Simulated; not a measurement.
# TaBe2 with a Ta vacancy: spectral function in the small cell's zone, part 3 of 3

How much of the parent's band structure survives the defect in TaBe2 with a Ta vacancy? Spin–orbit coupling is left out of the bands throughout.

DFT, PBEsol, plane-wave PAW, default files, scalar-relativistic.

So far. Step 2 (The host crystal): At -2.9 GPa the cell is away from the equilibrium volume of this level: left free, it would shrink.

## Step 4: Effective bands (continued)

Broadened DOS, unweighted empty DOS against E, zero at the Fermi level; read off at these points:

E (eV), broadened DOS, unweighted empty DOS (states/eV/cell) and a bar:
```
    -0.93        0.0 
    -0.72        0.0 
    -0.62        0.0 
    -0.42        0.4 #
    -0.33        0.9 ##
    -0.12        3.6 #########
    -0.03        5.7 ###############
     0.17        8.8 ######################
     0.28        9.0 #######################
     0.47        6.8 ##################
     0.57        5.4 ##############
     0.78        3.7 #########
     0.88        3.4 #########
     1.07        3.8 ##########
     1.18        4.5 ###########
     1.38        6.1 ################
     1.48        6.9 ##################
     1.68        7.6 ####################
     1.77        7.8 ####################
     1.98        8.1 #####################
     2.08        8.4 #####################
     2.27        9.4 ########################
     2.38       10.1 ##########################
     2.58       11.4 #############################
     2.67       11.7 ##############################
     2.77       11.7 ##############################
     2.88       11.5 ##############################
     2.98       11.2 #############################
     3.17       10.5 ###########################
     3.27        9.9 #########################
     3.48        8.7 ######################
     3.58        8.1 #####################
     3.77        7.8 ####################
     3.88        7.9 ####################
     4.08        8.9 #######################
     4.17        9.4 ########################
     4.38        9.7 #########################
     4.47        9.5 ########################
     4.67        8.8 #######################
```

Valence density in the ac plane at fractional y = 0.000, through the centre, with atoms of Ta within 0.45 Å of it. It is the smooth field of the valence electrons, not physical close to the nuclei.

Ten steps, logarithmic in the rise over the least value, from '0' (0.0 e/Å³) to '9' (4.3 e/Å³), each cell a mean:
```
997444433333444589
985444433333444478
654444333333444445
444433333333333444
444433322223333444
444333221112233444
333332110011233333
333332100001123333
333332100000123333
333332100000123333
333332110001223333
444332211111233344
444333222222333444
444433333333333444
444443333333344444
765444433333444457
996444433333444589
997444433333444699
```
Columns run along a (6.5 Å), rows up along c (6.5 Å). Atoms in or near the plane, at fractional coordinates: Ta at (0.00, 0.00).

ELF in the ac plane at fractional y = 0.000, through the centre, with atoms of Ta within 0.45 Å of it. It is the smooth field of the valence electrons, not physical close to the nuclei.

Values, 10 rows by 16 columns, each cell a mean:
```
0.51 0.62 0.28 0.37 0.64 0.64 0.57 0.54 0.55 0.55 0.61 0.66 0.53 0.24 0.48 0.60
0.28 0.29 0.41 0.57 0.62 0.60 0.59 0.64 0.66 0.61 0.59 0.61 0.61 0.50 0.33 0.28
0.59 0.62 0.63 0.57 0.46 0.42 0.46 0.52 0.54 0.49 0.43 0.43 0.51 0.61 0.63 0.60
0.62 0.59 0.60 0.57 0.44 0.30 0.23 0.23 0.24 0.23 0.26 0.36 0.51 0.59 0.59 0.60
0.51 0.56 0.64 0.64 0.53 0.34 0.17 0.10 0.09 0.13 0.24 0.44 0.60 0.65 0.60 0.52
0.53 0.55 0.62 0.62 0.51 0.32 0.18 0.12 0.11 0.14 0.24 0.42 0.58 0.63 0.58 0.53
0.65 0.63 0.61 0.56 0.42 0.31 0.29 0.32 0.33 0.30 0.29 0.36 0.50 0.60 0.62 0.64
0.46 0.53 0.60 0.58 0.51 0.49 0.53 0.59 0.61 0.56 0.50 0.49 0.54 0.61 0.58 0.49
0.40 0.33 0.32 0.53 0.64 0.62 0.58 0.62 0.64 0.60 0.59 0.64 0.61 0.41 0.29 0.38
0.33 0.65 0.31 0.31 0.63 0.66 0.57 0.52 0.52 0.54 0.62 0.67 0.49 0.21 0.56 0.52
```
Columns run along a (6.5 Å), rows up along c (6.5 Å). Atoms in or near the plane, at fractional coordinates: Ta at (0.00, 0.00).

Electrostatic potential energy in the ac plane at fractional y = 0.000, through the centre, with atoms of Ta within 0.45 Å of it. With pseudopotentials it is smooth inside the atoms' cores, unlike the true potential.

Values in eV, 10 rows by 16 columns, each cell a mean:
```
-31 -24  -2  10  12  10   9  11  11  10   9  11  12   6 -14 -29
 -1   4  10  13  12   9   9  11  12  10   9  10  12  12   8   1
 12  11  11  12  12  12  13  14  15  14  12  12  12  12  11  12
 10   9   8  10  12  14  15  16  16  15  14  13  12   9   8   9
 12  11  11  13  14  15  16  16  16  16  16  15  14  12  11  11
 11  10  10  12  14  15  16  16  16  16  15  14  13  11  10  10
 11   9   9  10  12  13  14  15  15  15  14  13  11   9   9  10
 11  11  12  12  12  11  12  13  14  13  11  11  12  12  12  11
-12  -3   8  12  12   9   9  11  11   9   8  10  12  11   2  -9
-33 -29  -6  10  12  10  10  11  12  10  10  11  12   4 -20 -32
```
Columns run along a (6.5 Å; values clipped at the 3rd and 97th percentile), rows up along c (6.5 Å). Atoms in or near the plane, at fractional coordinates: Ta at (0.00, 0.00).

The spectra weight each projected shell by its atomic cross section (Dirac–Hartree–Slater) and angular factor, for linear light with the analyser at 0° from the polarisation. Broadening, on top of any smearing of the DOS itself: a Gaussian of 0.1 eV and a Lorentzian of 0.05 eV plus 0 times the binding energy (full widths), Fermi edge at 300 K. The files freeze Ta 4f, so the spectra stop above those lines. Curves are cut 10 eV under the photon energy, above any shell that the free atom's threshold puts out of reach, or at the lower edge of the window: 10.5 eV at 21.2 eV, 10.5 eV at 60 eV, 10.5 eV at 1253.6 eV, 10.5 eV at 1486.7 eV and 10.5 eV at 8047.8 eV. A star in tables and legends marks shells that hold the states left over by the projection (15.1 % of the filled ones), a stand-in for orbitals that the files don't project on. Dipole terms alone, which is rough above 3 keV; no background, satellites or final-state effects.

How the area divides among the shells (%):

| shell | 21.2 eV | 60 eV | 1253.6 eV | 1486.7 eV | 8047.8 eV |
| --- | --- | --- | --- | --- | --- |
| Be 2s | 11.9 | 18.1 | 2.6 | 2.1 | 0.8 |
| Ta 6s | 0.0 | 0.6 | 4.8 | 5.0 | 18.2 |
| Ta 6p* | 0.8 | 0.2 | 0.8 | 0.8 | 2.3 |
| Ta 5d | 84.4 | 80.0 | 91.8 | 92.1 | 78.7 |
| Be 2p* | 2.9 | 1.1 | 0.0 | 0.0 | 0.0 |

States with weight above 0.08 nearest the zero at Γ of the zone, within the window kept, -8.8 to 3.7 eV (levels that the program groups as degenerate share a row):

| E (eV) | weight, total |
| --- | --- |
| -2.49 | 0.55 |
| -2.35 | 1.76 |
| -2.30 | 1.71 |
| -2.26 | 0.49 |
| -1.63 | 1.45 |
| -1.07 | 1.99 |
| 0.86 | 0.09 |
| 1.71 | 0.33 |
| 2.11 | 0.41 |
| 2.99 | 0.61 |

States with weight above 0.08 nearest the zero at X of the zone, within the window kept, -8.8 to 3.7 eV (levels that the program groups as degenerate share a row):

```csv
E (eV),"weight, total"
-1.93,1.00
-1.63,0.52
-1.07,0.34
-0.18,0.33
-0.17,0.98
0.20,1.00
0.86,0.64
1.71,0.89
1.93,0.33
2.11,0.86
```

The largest force component on a free atom is 0.004 eV/Å, so the atoms are at rest for these settings too. At the Fermi level the DOS is 13.98 states/eV a cell.

## Step 5: Outcome

```
least gap of the main run, on its meshes and path                                                       : under 0.05 eV or none
weight of the stored levels near the edges (6 eV each way at most) held by levels of under half a state : 50 %, in 25.5 levels a point
strongest listed peak within 13 eV of the zero, at 1486.7 eV                                            : 0.8 eV binding, mostly Ta 5d
strongest listed peak within 13 eV of the zero, at 21.2 eV                                              : 0.8 eV binding, mostly Ta 5d
Ta 5d centre of the filled part                                                                         : -1.96 eV (4.7 states an atom)
```

In words: In TaBe2 with a Ta vacancy, 23 % of the unfolded weight of the stored levels near the edges (6 eV each way at most) lies in levels of weight 0.8 or more, which follow one band of the small cell, and 50 % in levels under 0.5 (counting the strongest levels, 40 or so a point); close or degenerate levels can share a band's weight without a visible splitting, and the cell has no clear gap on its mesh. At 21.2 eV the valence spectrum has its highest listed peaks within 10.1 eV at 0.8 eV (Ta 5d), 1.2 eV (Ta 5d), 2.2 eV (Ta 5d), 2.8 eV (Ta 5d) and 4.2 eV (Ta 5d). At 1486.7 eV the valence spectrum has its highest listed peaks within 10.1 eV at 0.8 eV (Ta 5d), 2.2 eV (Ta 5d), 2.8 eV (Ta 5d) and 4.2 eV (Ta 5d). The shell named is the one with most of the intensity, cross sections included, not always the one with most states there. In the main run, from 1486.7 eV towards hard X-rays the Ta 6s share grows by 13 points, as its cross section falls more slowly with photon energy than those of the shells it gains on. The structure comes from a computed Materials Project entry, not from a measurement. Spin–orbit coupling is left out, which matters for the heavy atoms here. Point labels of the unfolded spectra are those of the small cell's ideal zone; band tables of other cells use their own zones, and a strained cell shifts the points a little. One cell of 23 atoms and one direction of each star were sampled; over many such cells the split levels would merge into broadened bands.

Wall times in the study that this comes from, which may hold more runs than are used here (PBEsol, k-mesh 6×6×6, cutoff 420 eV), all on 2 threads of Arm Neoverse V2, shared host:

| run | formula | atoms | wall time |
| --- | --- | --- | --- |
| SCF | TaBe2 | 6 | 0.77 s |
| relaxation of atoms | Ta7Be16 | 23 | 52 s |
| SCF, states at listed k-points and DOS | Ta7Be16 | 23 | 82 s |

[Logs are printed without paths, hosts, clocks, repeated set-up lines and the standing remarks that a program may print on its own settings, such as how far it seeks lower states.]

[Hosts, paths, dates, database ids (printed as entryN), source tags and the programs' standing remarks are cut or masked in the printed files.]

[Maps of the electrostatic potential energy from the program leave out the sawtooth potential of an applied field or a dipole correction, so their vacuum need not be flat; work functions include it.]
